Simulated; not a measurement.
**One crystal, many levels of theory: Ta3SBr7 (layers cut from the bulk crystal)**

Which level of theory is worth its cost for the gap of Ta3SBr7 (layers cut from the bulk crystal)?

Method: density functionals, hybrids and G0W0, plane waves, PAW.

## Step 1: The starting structure

The cell holds 11 atoms: 1 S, 7 Br and 3 Ta. Cell: a = 6.968 Å, b = 6.968 Å, c = 30.100 Å, α = 90.0°, β = 90.0°, γ = 120.0°. It derives from Ta3SBr7. Vacuum lies along c.

The structure was relaxed with PBEsol-D3(BJ). The runs that relaxed it are not among those shown. Spin-orbit coupling is left out unless a step names it. The default PAW set here is soft_2. Its files were made with PBE. The Coulomb interaction is cut off across the vacuum.

## Step 2: PBEsol on the 3×3×1 mesh

Levels along a band path, at the cheap level, show where the edges lie and whether the meshes to come will hold them.

This step: DFT, PBEsol, plane waves, PAW.

The input, input.yaml:

```yaml
crystal:
  lattice:
    - [6.9677561323, 0.0006758079, 0.0]
    - [-3.4844726573, 6.0339105293, 0.0]
    - [0.0, 0.0, 30.1]
  atoms:
    - { symbol: S, position: [0.3556310482, 0.6443689518, 0.4427540215] }
    - { symbol: Br, position: [0.3621912545, 0.1476464251, 0.453756065] }
    - { symbol: Br, position: [0.8523535749, 0.6378087455, 0.453756065] }
    - { symbol: Br, position: [0.8523606638, 0.1476393362, 0.4537533043] }
    - { symbol: Ta, position: [0.2198581253, 0.7801418747, 0.5004988422] }
    - { symbol: Ta, position: [0.627176084, 0.7801413675, 0.500498784] }
    - { symbol: Ta, position: [0.2198586325, 0.372823916, 0.500498784] }
    - { symbol: Br, position: [0.02229874, 0.97770126, 0.5464805061] }
    - { symbol: Br, position: [0.0156077695, 0.4743577109, 0.557244371] }
    - { symbol: Br, position: [0.5256422891, 0.9843922305, 0.557244371] }
    - { symbol: Br, position: [0.5256387583, 0.4743612417, 0.5572459785] }
  periodic: [true, true, false]
kpoints:
  mp_grid: { grid: [3, 3, 1] }
  band_path:
    path:
      - [0, 0, 0]
      - [0.5, 0, 0]
      - [0.3333333333333, 0.3333333333333, 0]
      - [0, 0, 0]
    npoints: 10
hamiltonian:
  xc: pbesol
scf:
  occupations: { method: fermi_dirac, width: 0.02 }
  n_extra_bands: 7
output:
  eigenvalues: true
  forces: true
  stress: true
  write_density: true
  write_potential: true
  elf: true
  volumetric_format: npy
```

Launch:

```console
dft run input.yaml --threads 8 --pin off --max-ram 17510MiB --backend cpu --events-out ev --progress --plain --runs-dir out
```

Numbers of over 12 decimals in the logs are rounded to 6 here.

The program printed:

```text
Warning: the atoms were moved onto the symmetric positions of the space group found under crystal.symmetry.tolerance 1.0e-5 (fractional; no operation is sought that the atoms, as they stand in a round, miss by more than twice it, and no atom is moved by as much as it), and the run uses the moved positions. Before a round's move an operation carried an atom to 1.33e-4 Å from where it should land, the largest such dist [...]
scf.n_extra_bands = 7 over 47 filled bands (N_el = 94.0): the run solves 54 bands
Engine: dft, aarch64-unknown-linux-gnu
Pseudopotentials: kind: paw
Pseudopotential: S, paw, valence charge 6, recommended cutoff 420 eV (normal), S.paw
Pseudopotential: Br, paw, valence charge 7, recommended cutoff 420 eV (normal), Br.paw
Pseudopotential: Ta, paw, valence charge 13, recommended cutoff 420 eV (normal), Ta.paw
Functional definition: PBEsol
  exchange = pbesol_x
  correlation = pbesol_c
Crystal: 11 atoms, lattice volume = 1265.560 Å³
Basis set: ecut = 420 eV, 24779 PW (Γ), exchange–correlation on 96×96×432 points (8 copies of the dense FFT grid, shifted against one another)
Bands: 54, of which v1, the nominal top of the filled ones, is band 47 counted from 1 (46 counted from 0)
Symmetry: 6 space group operations
Space group: P3m1 (ITA 156), of the structure as read, at distance tolerance 1.1e-4 Å
k-points: 3 of 9 (time reversal used)
Non-local potential: S, projectors of the file, l = 0: 2, l = 1: 2, l = 2: 2
Non-local potential: Br, projectors of the file, l = 0: 2, l = 1: 2, l = 2: 2
Non-local potential: Ta, projectors of the file, l = 0: 3, l = 1: 2, l = 2: 2, l = 3: 1
PAW form: soft (Blöchl's): semilocal exchange-correlation on the pseudo side does not see the compensation charge
PAW frozen core: S, regenerated for the run's functional, and the local potential with it (the file was generated under x = pbe(κ = 0.804, μ = 0.219515), c = pbe(β = 0.066725))
PAW frozen core: Br, regenerated for the run's functional, and the local potential with it (the file was generated under x = pbe(κ = 0.804, μ = 0.219515), c = pbe(β = 0.066725))
PAW frozen core: Ta, regenerated for the run's functional, and the local potential with it (the file was generated under x = pbe(κ = 0.804, μ = 0.219515), c = pbe(β = 0.066725))
PAW one-centre angular grid: S, 110 points (default); XC on 64 Gauss nodes
PAW one-centre angular grid: Br, 110 points (default); XC on 64 Gauss nodes
PAW one-centre angular grid: Ta, 590 points (default); XC on 64 Gauss nodes
Initial density: superposition of atomic densities (neutral atoms: chi_scale 0, normalization atom), corrected by the library's trained network
Initial wavefunctions: pseudopotential atomic-orbital guess
Functional: x = pbesol(κ = 0.804, μ = 0.123457), c = pbesol(β = 0.046)
SCF iter   1: F=—  HF=-49470.157787 eV  |F-HF|=—  |Δ(HF+E_count)|=         —  Δρ=2.87e-3  dr2=1.57e-1  ethr=1.77e-3  ⟨swp⟩=12.3  Hψ=1004  notcnv=0  defer=1
preconditioner: auto → Resta (q_TF=auto, 1.769 Å⁻¹)  ε∞=2.0  [insulator: Δε(μ)=0.997 eV  Ē_g=8.590 eV  σ=0.020 eV  W_gap=1.00  n_scr=94 (ndim 8)  ℏωp=8.7 eV  f_vac=0.763  D(μ)=0.00/eV (n_scr^D=0)  ε∞_Penn≈2.0  vacuum switching on, ρ_ref=5.4e-3 e/Å³]
SCF iter   2: F=—  HF=-49470.142732 eV  |F-HF|=—  |Δ(HF+E_count)|=   1.51e-2  Δρ=1.48e-3  dr2=4.89e-2  ethr=1.67e-4  ⟨swp⟩=5.3  Hψ=371  notcnv=0  defer=4
SCF iter   3: F=—  HF=-49470.138211 eV  |F-HF|=—  |Δ(HF+E_count)|=   4.52e-3  Δρ=7.68e-4  dr2=1.12e-2  ethr=5.20e-5  ⟨swp⟩=4.0  Hψ=376  notcnv=0  defer=4
SCF iter   4: F=—  HF=-49470.138897 eV  |F-HF|=—  |Δ(HF+E_count)|=   6.86e-4  Δρ=4.16e-4  dr2=4.07e-3  ethr=1.19e-5  ⟨swp⟩=3.7  Hψ=345  notcnv=0  defer=4
SCF iter   5: F=—  HF=-49470.138701 eV  |F-HF|=—  |Δ(HF+E_count)|=   1.97e-4  Δρ=1.33e-4  dr2=1.60e-4  ethr=4.33e-6  ⟨swp⟩=2.3  Hψ=251  notcnv=0  defer=4
SCF iter   6: F=—  HF=-49470.138833 eV  |F-HF|=—  |Δ(HF+E_count)|=   1.33e-4  Δρ=3.79e-5  dr2=3.99e-5  ethr=1.70e-7  ⟨swp⟩=3.3  Hψ=379  notcnv=0  defer=4
SCF iter   7: F=—  HF=-49470.138891 eV  |F-HF|=—  |Δ(HF+E_count)|=   5.79e-5  Δρ=8.93e-6  dr2=1.34e-6  ethr=4.25e-8  ⟨swp⟩=3.7  Hψ=318  notcnv=0  defer=4
SCF iter   8: F=—  HF=-49470.138892 eV  |F-HF|=—  |Δ(HF+E_count)|=   8.98e-7  Δρ=2.91e-6  dr2=1.73e-7  ethr=1.42e-9  ⟨swp⟩=3.3  Hψ=392  notcnv=0  defer=4
SCF iter   9: F=-49470.138892 eV  HF=-49470.138892 eV  |F-HF|=2.65e-8  |Δ(HF+E_count)|=   1.24e-7  Δρ=7.03e-7  dr2=7.71e-9  ethr=1.06e-10  ⟨swp⟩=28.0  Hψ=1930  notcnv=0
SCF 1 converged in 9 iterations: F = -49470.138892 eV  dr2 = 7.71e-9
[...]
NSCF: frozen V_eff on 31 k-points
SCF converged after 9 iterations
Free energy (F): -49470.138892 eV
Harris-Foulkes:  -49470.138892 eV  (|F-HF|=2.65e-8)
Internal energy: -49470.138892 eV  (E = F + TS)
E sigma→0 (E₀):  -49470.138892 eV
Fermi energy:    -4.628994 eV
--- Per-component energies (eV) ---
  E_band       = -1937.176217
  E_kinetic    = 2146.513906
  E_local      = -119011.274558  (includes V_loc(G=0)·N_el)
  E_nonlocal   = 576.160184
  E_hartree    = 58106.406855
  E_xc         = -2579.162277
  E_vxc        = -1427.575080  (∫ρ·V_xc dr)
  E_paw        = -40823.181081  (= ΣΔE_a)
  E_vpaw       = -433.808647  (= ΣTr[D̂ρ^β])
  E_aug_tail   = 0.000435  (compensation charges beyond the density's cutoff)
  E_ewald      = 52113.048863
  E_core_change = 1.348781  (= ΣΔE_core)
  E_smearing   = -0.000000  (= −TS)
  E_closure    = -0.000000  (closes the sum)
  Σ components = -49470.138892   (vs F -49470.138892, Δ=0.00e0)
--- Forces (eV/Å), atoms counted from 1 ---
  atom   1  S      0.00000000    -0.00000000    -0.04401684
  atom   2  Br    -0.00442482    -0.00255525    -0.03863229
  atom   3  Br    -0.00000050     0.00510963    -0.03863229
  atom   4  Br     0.00442532    -0.00255438    -0.03863229
  atom   5  Ta     0.00187651    -0.00108316    -0.00159621
  atom   6  Ta    -0.00187630    -0.00108353    -0.00159621
  atom   7  Ta    -0.00000021     0.00216668    -0.00159621
  atom   8  Br    -0.00000000     0.00000000     0.03634304
  atom   9  Br     0.00665318     0.00384208     0.04278477
  atom  10  Br     0.00000075    -0.00768287     0.04278477
  atom  11  Br    -0.00665393     0.00384078     0.04278477
  max |Σ_I F_I| component: 4.99e-6 eV/Å
--- 2D stress c σ (N/m, compression-positive) ---
        0.873803      -0.000000       0.000000
       -0.000000       0.873803       0.000000
        0.000000       0.000000       0.000000
  P = ½ c Tr σ = 0.8738 N/m
--- Band table (eV) ---
  k-point 0: bands = [... 43 lower, -6.5180, -5.7728, -5.2513, -5.2513, -4.0889, -3.1025, -3.1025, -2.2509 (-2.2509°), ... 3 higher]
  k-point 1: bands = [... 43 lower, -6.6897, -5.7586, -5.2116, -5.1213, -4.1506, -3.0516, -3.0453, -2.4766, ... 3 higher]
  k-point 2: bands = [... 43 lower, -7.0962, -5.6109, -5.2391, -5.0970, -4.1150, -3.2576, -2.8232, -2.4712, ... 3 higher]
  ° read free of the cell's end (the report's vacuum.weakly_bound_levels)
```

Wall time 16 s (8 threads of Arm Neoverse V2, shared host); peak memory 3.9 GiB; 2 min of CPU time.

Reading the cycles: dr2 is the Hartree energy of the density residual (eV), the measure of convergence; HF is the Harris–Foulkes estimate of the energy, which meets the free energy F at convergence.

Numbers from this step:

| Item | Value |
| --- | --- |
| filled bands | 47 |
| gap | 0.8747 eV |
| valence top at | M |
| conduction bottom at | M |
| least direct gap | 0.8747 eV |
| cell height | 30.1 Å |
| thickness between outer atoms | 3.446 Å |
| ionisation potential (top face) | 4.623 eV |
| electron affinity (top face) | 3.748 eV |

The gap is direct, at (0.500, 0.000, 0.000).

## Step 3: PBEsol+SOC on the 3×3×1 mesh

The many-body steps leave out spin-orbit coupling, so its effect is taken from a two-component run, with twice the bands.

This step: DFT, PBEsol with spin-orbit coupling, plane waves, PAW.

input.yaml: that of step 2 with these lines changed.

```diff
@@ -21,8 +21,4 @@
   band_path:
-    path:
-      - [0, 0, 0]
-      - [0.5, 0, 0]
-      - [0.3333333333333, 0.3333333333333, 0]
-      - [0, 0, 0]
-    npoints: 10
+    path: [[0.0, 0.0, 0.0], [0.5, 0.0, 0.0], [0.3333333333, 0.3333333333, 0.0]]
+    npoints: 1
 hamiltonian:
@@ -31,3 +27,6 @@
   occupations: { method: fermi_dirac, width: 0.02 }
-  n_extra_bands: 7
+  n_extra_bands: 14
+magnetization:
+  noncollinear: true
+  spin_orbit: true
 output:
@@ -36,5 +35 @@
   stress: true
-  write_density: true
-  write_potential: true
-  elf: true
-  volumetric_format: npy
```

The program printed:

```text
[...]
non-collinear run that drives no moment, with spin-orbit: no starting moment large enough to seed its density (crystal.atoms[].spin), no starting occupations that ask for one, no magnetisation constraint and no magnetic field, so the semilocal B_xc is pinned to zero
Crystal: 11 atoms, lattice volume = 1265.560 Å³
Basis set: ecut = 420 eV, 24779 PW (Γ), exchange–correlation on 96×96×432 points (8 copies of the dense FFT grid, shifted against one another)
Bands: 108, of which v1, the nominal top of the filled ones, is band 94 counted from 1 (93 counted from 0)
Symmetry: 6 space group operations + 6 with time reversal
[...]
k-points: 3 of 9 (time reversal used)
Projection manifold: j_resolved (fully-relativistic pseudo-atomic orbitals)
[...]
atom   6  Ta     0.00729373     0.00421199    -0.00928689
  atom   7  Ta     0.00000082    -0.00842255    -0.00928689
  atom   8  Br     0.00000000     0.00000000     0.02975736
  atom   9  Br     0.00573273     0.00331054     0.04730614
  atom  10  Br     0.00000065    -0.00661996     0.04730614
  atom  11  Br    -0.00573338     0.00330942     0.04730614
  max |Σ_I F_I| component: 3.13e-5 eV/Å
--- 2D stress c σ (N/m, compression-positive) ---
        0.881135      -0.000000       0.000000
       -0.000000       0.881135       0.000000
        0.000000       0.000000       0.000000
  P = ½ c Tr σ = 0.8811 N/m
--- Band table (eV) ---
  k-point 0: bands = [... 90 lower, -5.2449, -5.2449, -5.2305, -5.2305, -4.0787, -4.0787, -3.1767, -3.1767, ... 10 higher]
  k-point 1: bands = [... 90 lower, -5.2249, -5.1851, -5.1267, -5.0956, -4.1653, -4.1074, -3.1513, -3.1402, ... 10 higher]
  k-point 2: bands = [... 90 lower, -5.2347, -5.2298, -5.1014, -5.0833, -4.1032, -4.1002, -3.3560, -3.1413, ... 10 higher]
  ° read free of the cell's end (the report's vacuum.weakly_bound_levels)
[key lines of the parts left out:]
SCF converged after 10 iterations
Magnetization: |M| = 0.0000 μB,  M = (+0.0000, +0.0000, +0.0000) μB
Free energy (F): -49538.924357 eV
Fermi energy:    -4.623929 eV
```

Elapsed: 52 s, on 8 threads; peak memory 6.3 GiB; 6.7 min of CPU time.

Numbers from this step:

```yaml
gap: 0.8825 eV
valence_top_at: M
conduction_bottom_at: M
least_direct_gap: 0.8825 eV
cell_height: 30.1 Å
thickness_between_outer_atoms: 3.446 Å
ionisation_potential_top_face: 4.615 eV
electron_affinity_top_face: 3.733 eV
```

The gap stands +0.01 eV against PBEsol.

## Step 4: HSE06 on the 3×3×1 mesh

The screened hybrid is the usual rung above semilocal functionals: a quarter of exact exchange, cut off beyond a few ångström.

This step: DFT, HSE06, plane waves, PAW.

input.yaml: that of step 3 with these lines changed.

```diff
@@ -24,12 +24,11 @@
 hamiltonian:
-  xc: pbesol
+  xc: hse06
 scf:
-  occupations: { method: fermi_dirac, width: 0.02 }
-  n_extra_bands: 14
-magnetization:
-  noncollinear: true
-  spin_orbit: true
+  occupations: { method: fixed }
+  n_extra_bands: 7
 output:
   eigenvalues: true
-  forces: true
-  stress: true
+  write_density: true
+  write_potential: true
+  elf: true
+  volumetric_format: npy
```

The program printed:

```text
[...]
davidson cushion auto → on  (no smearing: the cushion is to keep the highest requested band from converging to the state above it; pin scf.eigensolver.cushion to override)
Crystal: 11 atoms, lattice volume = 1265.560 Å³
Basis set: ecut = 420 eV, 24779 PW (Γ)
Bands: 54, of which v1, the nominal top of the filled ones, is band 47 counted from 1 (46 counted from 0)
[... 1 set-up line as in the run before ...]
[...]
Internal energy: -50207.194283 eV  (E = F + TS)
E sigma→0 (E₀):  -50207.194283 eV
Fermi energy:    -5.597352 eV
[...]
--- Band table (eV) ---
  k-point 0: bands = [... 43 lower, -7.2716, -6.3151, -5.7077, -5.7077, -3.7693, -2.6833, -2.6833, -1.8016, ... 3 higher]
  k-point 1: bands = [... 43 lower, -7.4540, -6.3074, -5.7086, -5.5974, -3.8594, -2.5879, -2.5865, -2.0014, ... 3 higher]
  k-point 2: bands = [... 43 lower, -7.8774, -6.1769, -5.7317, -5.6039, -3.8252, -2.7809, -2.3311, -2.1375, ... 3 higher]
  the weakly bound empty levels are not read free of the cell's end (exact_exchange)
[key lines of the parts left out:]
Free energy (F): -50207.194283 eV
```

Wall time 4.9 min (8 threads); peak memory 16 GiB; 28 min of CPU time.

This step gave:

```
gap                             : 1.653 eV
valence top at                  : M
conduction bottom at            : M
least direct gap                : 1.653 eV
ionisation potential (top face) : 5.066 eV
electron affinity (top face)    : 3.413 eV
```

The gap stands +0.78 eV against PBEsol.

## Step 5: G0W0@PBEsol, 3×3×1 mesh, 1016 empty bands, screening to 50 eV

G0W0 replaces the xc potential by the self-energy, built once from these orbitals. Only a window of levels is corrected, while the sums run over the empty bands that the input names.

This step: G0W0 on PBEsol, plane waves, PAW.

input.yaml: that of step 4 with these lines changed.

```diff
@@ -20,15 +20,12 @@
   mp_grid: { grid: [3, 3, 1] }
-  band_path:
-    path: [[0.0, 0.0, 0.0], [0.5, 0.0, 0.0], [0.3333333333, 0.3333333333, 0.0]]
-    npoints: 1
 hamiltonian:
-  xc: hse06
+  xc: pbesol
 scf:
   occupations: { method: fixed }
-  n_extra_bands: 7
-output:
-  eigenvalues: true
-  write_density: true
-  write_potential: true
-  elf: true
-  volumetric_format: npy
+  convergence: { dr2_threshold: 1.0e-10 }
+gw:
+  n_empty_bands: 1016
+  ecut_chi: 50.0
+  qp_bands: [v3, c3]
+  qp_kpoints: band_edges
+  screening: { model: contour_deformation }
```

The program printed:

```text
[...]
Crystal: 11 atoms, lattice volume = 1265.560 Å³
Basis set: ecut = 420 eV, 24779 PW (Γ)
Bands: 58, of which v1, the nominal top of the filled ones, is band 47 counted from 1 (46 counted from 0)
[... 1 set-up line as in the run before ...]
[...]
k-points: 3 of 9 (time reversal used)
[...]
2    46     -5.2391   -18.1933     0.9153   -17.1021  0.7070    -5.4174    -5.4149  root
     2    47     -5.0970   -18.5108     0.9127   -17.4299  0.7149    -5.2669    -5.2652  root
     2    48     -4.1150   -12.6465    -3.3290   -17.0239  0.7146    -3.1918    -3.0666  root ?
     2    49     -3.2576   -12.5042    -4.5432   -17.9407  0.6720    -2.3054    -2.3644  root ?
     2    50     -2.8231   -12.5891    -4.2934   -18.0502  0.9016    -1.5609    -1.6554  root
[key lines of the parts left out:]
SCF converged after 11 iterations
Free energy (F): -49470.139135 eV
Fermi energy:    -5.097025 eV
```

Run time: 8.7 min. Hardware: 8 threads; peak memory 9 GiB.

Numbers from this step:

| Quantity | Value |
| --- | --- |
| bands summed | 1063 |
| plane waves in the screening matrix | 989 |
| G0W0 gap on the mesh | 1.925 eV |
| k of the valence top | 0.3333, 0.3333, 0 |
| k of the conduction bottom | 0, 0.3333, 0 |
| starting gap on the mesh | 0.9465 eV |
| least direct G0W0 gap on the computed points | 1.981 eV |

The gap on the mesh goes from 0.95 eV to 1.93 eV, a correction of +0.98 eV. The program marks an edge row as in doubt. Between the two edge states, bare exchange in place of the xc potential would open the gap by 5.50 eV, and correlation takes back 4.52 eV. The start differs from the 0.87 eV found before because this mesh misses an edge.

## Step 6: The ladder

Times are wall times on 8 threads of Arm Neoverse V2, shared host, good to a factor of about two. G0W0 rows are gaps on the mesh, lowered by the amount that the mesh misses the start's edges, a rough step that assumes the same correction there, and left as they are where G0W0 moved an edge. Each GW time includes its own self-consistent start, and the row with a band path holds that path's cost.

| level | mesh | empty bands, cutoff | gap (eV) | least direct gap (eV) | time |
| --- | --- | --- | --- | --- | --- |
| PBEsol | 3×3×1 | - | 0.87 | 0.87 | 16 s |
| PBEsol+SOC | 3×3×1 | - | 0.88 | 0.88 | 52 s |
| HSE06 | 3×3×1 | - | 1.65 | 1.65 | 4.9 min |
| G0W0@PBEsol | 3×3×1 | 1016, 50 eV | 1.85 | - | 8.7 min |

## Step 7: Summary of results

| Property | Result |
| --- | --- |
| PBEsol | 0.87 eV |
| PBEsol+SOC | 0.88 eV |
| HSE06 | 1.65 eV |
| G0W0@PBEsol | 1.85 eV (1063 bands) |
| how G0W0 is read | gap on the mesh, lowered by the amount that the mesh misses the start's edges, a rough step that assumes the same correction there |
| known limits | not at the basis limit; coarse mesh for a sheet; no spin-orbit coupling |

In words: The lowest rung within 0.25 eV of G0W0@PBEsol is HSE06 (1.65 eV). Of the functionals, HSE06 lies nearest G0W0@PBEsol (−0.20 eV). Spin-orbit coupling changes the PBEsol gap by +0.008 eV; only rows marked SOC hold it. Bands and cutoff are finite, so the gap is not at the basis limit. The miss can reach some tenths of an eV and take either sign; the mesh is an error of its own. The mesh in the plane is coarse for a sheet; gap and any exciton binding can still move on denser ones. The program marks a band-edge row as in doubt, so the gap is less sure than its digits.

[Paths, hosts, dates, memory and timing lines, banners, echoed tables and standing remarks are left out of the program output.]

[Logs are printed without paths, hosts, clocks, repeated set-up lines and the standing remarks that a program may print on its own settings, such as how far it seeks lower states.]

[Runs of the session that timed out or met a known fault of the program may be left out.]

[Cells called generated may have been cut or substituted from an entry of the Crystallography Open Database or the Materials Project.]

[Hosts, paths, dates, database ids (printed as entryN), source tags and the programs' standing remarks are cut or masked in the printed files.]
